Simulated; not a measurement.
# WSe2 (layers cut from the bulk crystal): the gap up the ladder of methods

Aim: the gap of WSe2 (layers cut from the bulk crystal) at several levels of theory on one structure, with the time that each takes.

Program: an electronic-structure code. Level of theory: density functionals, hybrids and G0W0, plane waves, PAW. Results are calculated unless marked as measured.

Most raw output is cut from this account.

### 1. The starting structure

The cell holds 3 atoms: 2 Se and 1 W. Its edges and angles: a = 3.240 Å, b = 3.240 Å, c = 29.900 Å, α = 90.0°, β = 90.0°, γ = 120.0°. It derives from WSe2. Vacuum lies along c.

The structure was relaxed with PBEsol-D3(BJ). At the settings of the band run the largest force is still 0.07 eV/Å. The runs that relaxed it are not among those shown. Spin-orbit coupling is left out unless a step names it. The Coulomb interaction is cut off across the vacuum.

### 2. PBEsol on the 6×6×1 mesh

Levels along a band path, at the cheap level, show where the edges lie and whether the meshes to come will hold them.

This step: DFT, PBEsol, plane waves, PAW; PAW set soft_1.

input.yaml reads:

```yaml
crystal:
  lattice:
    - [3.2404767544, 0.0, 0.0]
    - [-1.6202383772, 2.8063351897, 0.0]
    - [0.0, 0.0, 29.9]
  atoms:
    - { symbol: Se, position: [0.3333333333, 0.6666666667, 0.4437964158] }
    - { symbol: W, position: [0.6666666667, 0.3333333333, 0.5] }
    - { symbol: Se, position: [0.3333333333, 0.6666666667, 0.5562035842] }
  periodic: [true, true, false]
kpoints:
  mp_grid: { grid: [6, 6, 1] }
  band_path:
    path:
      - [0, 0, 0]
      - [0.5, 0, 0]
      - [0.3333333333333, 0.3333333333333, 0]
      - [0, 0, 0]
    npoints: 10
hamiltonian:
  xc: pbesol
  pseudopotentials: { kind: paw, paw: { folder: soft_1 }, xc_functional: pbe }
scf:
  occupations: { method: fermi_dirac, width: 0.02 }
  n_extra_bands: 5
output:
  eigenvalues: true
  forces: true
  stress: true
  write_density: true
  write_potential: true
  elf: true
  volumetric_format: npy
```

Command:

```console
dft run input.yaml --threads 2 --pin off --max-ram 92160MiB --backend cuda --events-out ev --progress --plain --runs-dir out --devices 1 --max-vram 13GiB
```

Elapsed: 6 s, on 1 × NVIDIA H100 80GB HBM3 (shared by 6 runs) with 2 threads of AMD EPYC 7R13 (Zen 3), shared host; peak memory 1 GiB.

Numbers from this step:

```
filled bands                    : 23
gap                             : 1.648 eV
valence top at                  : K
conduction bottom at            : k = (0.167, 0.167, 0.000)
least direct gap                : 1.813 eV
cell height                     : 29.9 Å
thickness between outer atoms   : 3.361 Å
ionisation potential (top face) : 5.105 eV
electron affinity (top face)    : 3.457 eV
```

The gap is indirect, with the least direct gap 0.17 eV higher.

### 3. PBEsol+SOC on the 6×6×1 mesh

The many-body steps leave out spin-orbit coupling, so its effect is taken from a two-component run, with twice the bands.

This step: DFT, PBEsol with spin-orbit coupling, plane waves, PAW; PAW set soft_1.

input.yaml reads:

```yaml
crystal:
  lattice:
    - [3.2404767544, 0.0, 0.0]
    - [-1.6202383772, 2.8063351897, 0.0]
    - [0.0, 0.0, 29.9]
  atoms:
    - { symbol: Se, position: [0.3333333333, 0.6666666667, 0.4437964158] }
    - { symbol: W, position: [0.6666666667, 0.3333333333, 0.5] }
    - { symbol: Se, position: [0.3333333333, 0.6666666667, 0.5562035842] }
  periodic: [true, true, false]
kpoints:
  mp_grid: { grid: [6, 6, 1] }
  band_path:
    path:
      - [0.0, 0.0, 0.0]
      - [0.5, 0.0, 0.0]
      - [0.3333333333, 0.3333333333, 0.0]
      - [0.1666666667, 0.1666666667, 0.0]
    npoints: 1
hamiltonian:
  xc: pbesol
  pseudopotentials: { kind: paw_fr, paw: { folder: soft_1 }, xc_functional: pbe }
scf:
  occupations: { method: fixed }
  n_extra_bands: 10
magnetization:
  noncollinear: true
  spin_orbit: true
output:
  eigenvalues: true
  forces: true
  stress: true
```

Run time: 7.6 s. Hardware: 1 × NVIDIA H100 80GB HBM3 (shared by 6 runs) with 2 threads; peak memory 1.1 GiB.

This step gave:

```yaml
gap: 1.326 eV
valence_top_at: K
conduction_bottom_at: k = (0.167, 0.167, 0.000)
least_direct_gap: 1.519 eV
cell_height: 29.9 Å
thickness_between_outer_atoms: 3.361 Å
ionisation_potential_top_face: 4.868 eV
electron_affinity_top_face: 3.542 eV
```

The gap stands −0.32 eV against PBEsol.

### 4. HSE06 on the 6×6×1 mesh

HSE06 mixes in a quarter of exact exchange at short range. Exchange couples all pairs of k points, which makes a full band path dear, so levels are read on the mesh and at chosen points.

This step: DFT, HSE06, plane waves, PAW; PAW set soft_1.

input.yaml, the sections that differ from step 3:

```yaml
hamiltonian:
  xc: hse06
  pseudopotentials: { kind: paw, paw: { folder: soft_1 } }
scf:
  occupations: { method: fixed }
  n_extra_bands: 5
output:
  eigenvalues: true
# crystal, kpoints: as in step 3
# magnetization: removed
```

The job ended after 22 s (1 × NVIDIA H100 80GB HBM3 (shared by 6 runs) with 2 threads; peak memory 1.4 GiB).

Numbers from this step:

```yaml
gap: 2.187 eV
valence_top_at: K
conduction_bottom_at: k = (0.167, 0.167, 0.000)
least_direct_gap: 2.322 eV
ionisation_potential_top_face: 5.423 eV
electron_affinity_top_face: 3.236 eV
```

The gap stands +0.54 eV against PBEsol.

### 5. G0W0@PBEsol, 6×6×1 mesh, 361 empty bands, screening to 70 eV, PAW set soft_1 files

G0W0 replaces the xc potential by the self-energy, built once from these orbitals. Only a window of levels is corrected, while the sums run over the empty bands that the input names. This step takes PAW set soft_1 files.

This step: G0W0 on PBEsol, plane waves, PAW; PAW set soft_1.

input.yaml reads:

```yaml
crystal:
  lattice:
    - [3.2404767544, 0.0, 0.0]
    - [-1.6202383772, 2.8063351897, 0.0]
    - [0.0, 0.0, 29.9]
  atoms:
    - { symbol: Se, position: [0.3333333333, 0.6666666667, 0.4437964158] }
    - { symbol: W, position: [0.6666666667, 0.3333333333, 0.5] }
    - { symbol: Se, position: [0.3333333333, 0.6666666667, 0.5562035842] }
  periodic: [true, true, false]
kpoints:
  mp_grid: { grid: [6, 6, 1] }
hamiltonian:
  xc: pbesol
  pseudopotentials: { kind: paw, paw: { folder: soft_1 }, xc_functional: pbe }
scf:
  occupations: { method: fixed }
  convergence: { dr2_threshold: 1.0e-10 }
gw:
  n_empty_bands: 361
  ecut_chi: 70.0
  qp_bands: [v2, c2]
  qp_kpoints: band_edges
  screening: { model: contour_deformation }
```

It took 20 s on 1 × NVIDIA H100 80GB HBM3 (shared by 6 runs) with 2 threads; peak memory 1.6 GiB; 20 s of CPU time.

This step gave:

```
bands summed                                 : 384
plane waves in the screening matrix          : 353
G0W0 gap on the mesh                         : 2.283 eV
k of the valence top                         : 0.3333, 0.3333, 0
k of the conduction bottom                   : 0.1667, 0.1667, 0
starting gap on the mesh                     : 1.648 eV
least direct G0W0 gap on the computed points : 2.585 eV
```

The gap on the mesh goes from 1.65 eV to 2.28 eV, a correction of +0.64 eV. Between the two edge states, bare exchange in place of the xc potential would open the gap by 4.52 eV, and correlation takes back 3.89 eV.

### 6. All levels together

Times are wall times on 1 × NVIDIA H100 80GB HBM3 (shared by 6 runs) with 2 threads of AMD EPYC 7R13 (Zen 3), shared host, good to a factor of about two. G0W0 rows are gaps on the mesh, lowered by the amount that the mesh misses the start's edges, a rough step that assumes the same correction there, and left as they are where G0W0 moved an edge. Each GW time includes its own self-consistent start, and the row with a band path holds that path's cost.

```
      level   mesh  empty bands, cutoff  gap (eV)  least direct gap (eV)   time
     PBEsol  6×6×1                    -      1.65                   1.81    6 s
 PBEsol+SOC  6×6×1                    -      1.33                   1.52  7.6 s
      HSE06  6×6×1                    -      2.19                   2.32   22 s
G0W0@PBEsol  6×6×1           361, 70 eV      2.28                      -   20 s
```

### 7. What came out

- PBEsol: 1.65 eV
- PBEsol+SOC: 1.33 eV
- HSE06: 2.19 eV
- G0W0@PBEsol: 2.28 eV (384 bands)
- how G0W0 is read: gap on the mesh, lowered by the amount that the mesh misses the start's edges, a rough step that assumes the same correction there
- known limits: not at the basis limit; coarse mesh for a sheet; no spin-orbit coupling

**Reading.** The lowest rung within 0.25 eV of G0W0@PBEsol is HSE06 (2.19 eV). Of the functionals, HSE06 lies nearest G0W0@PBEsol (−0.10 eV). Spin-orbit coupling changes the PBEsol gap by −0.32 eV; only rows marked SOC hold it. Bands and cutoff are finite, so the gap is not at the basis limit. The miss can reach some tenths of an eV and take either sign; the mesh is an error of its own. The mesh in the plane is coarse for a sheet; gap and any exciton binding can still move on denser ones.

[Paths, hosts, dates, memory and timing lines, banners, echoed tables and standing remarks are left out of the program output.]

[Logs are printed without paths, hosts, clocks, repeated set-up lines and the standing remarks that a program may print on its own settings, such as how far it seeks lower states.]

[Runs of the session that timed out or met a known fault of the program may be left out.]

[Cells called generated may have been cut or substituted from an entry of the Crystallography Open Database or the Materials Project.]

[Hosts, paths, dates, database ids (printed as entryN), source tags and the programs' standing remarks are cut or masked in the printed files.]
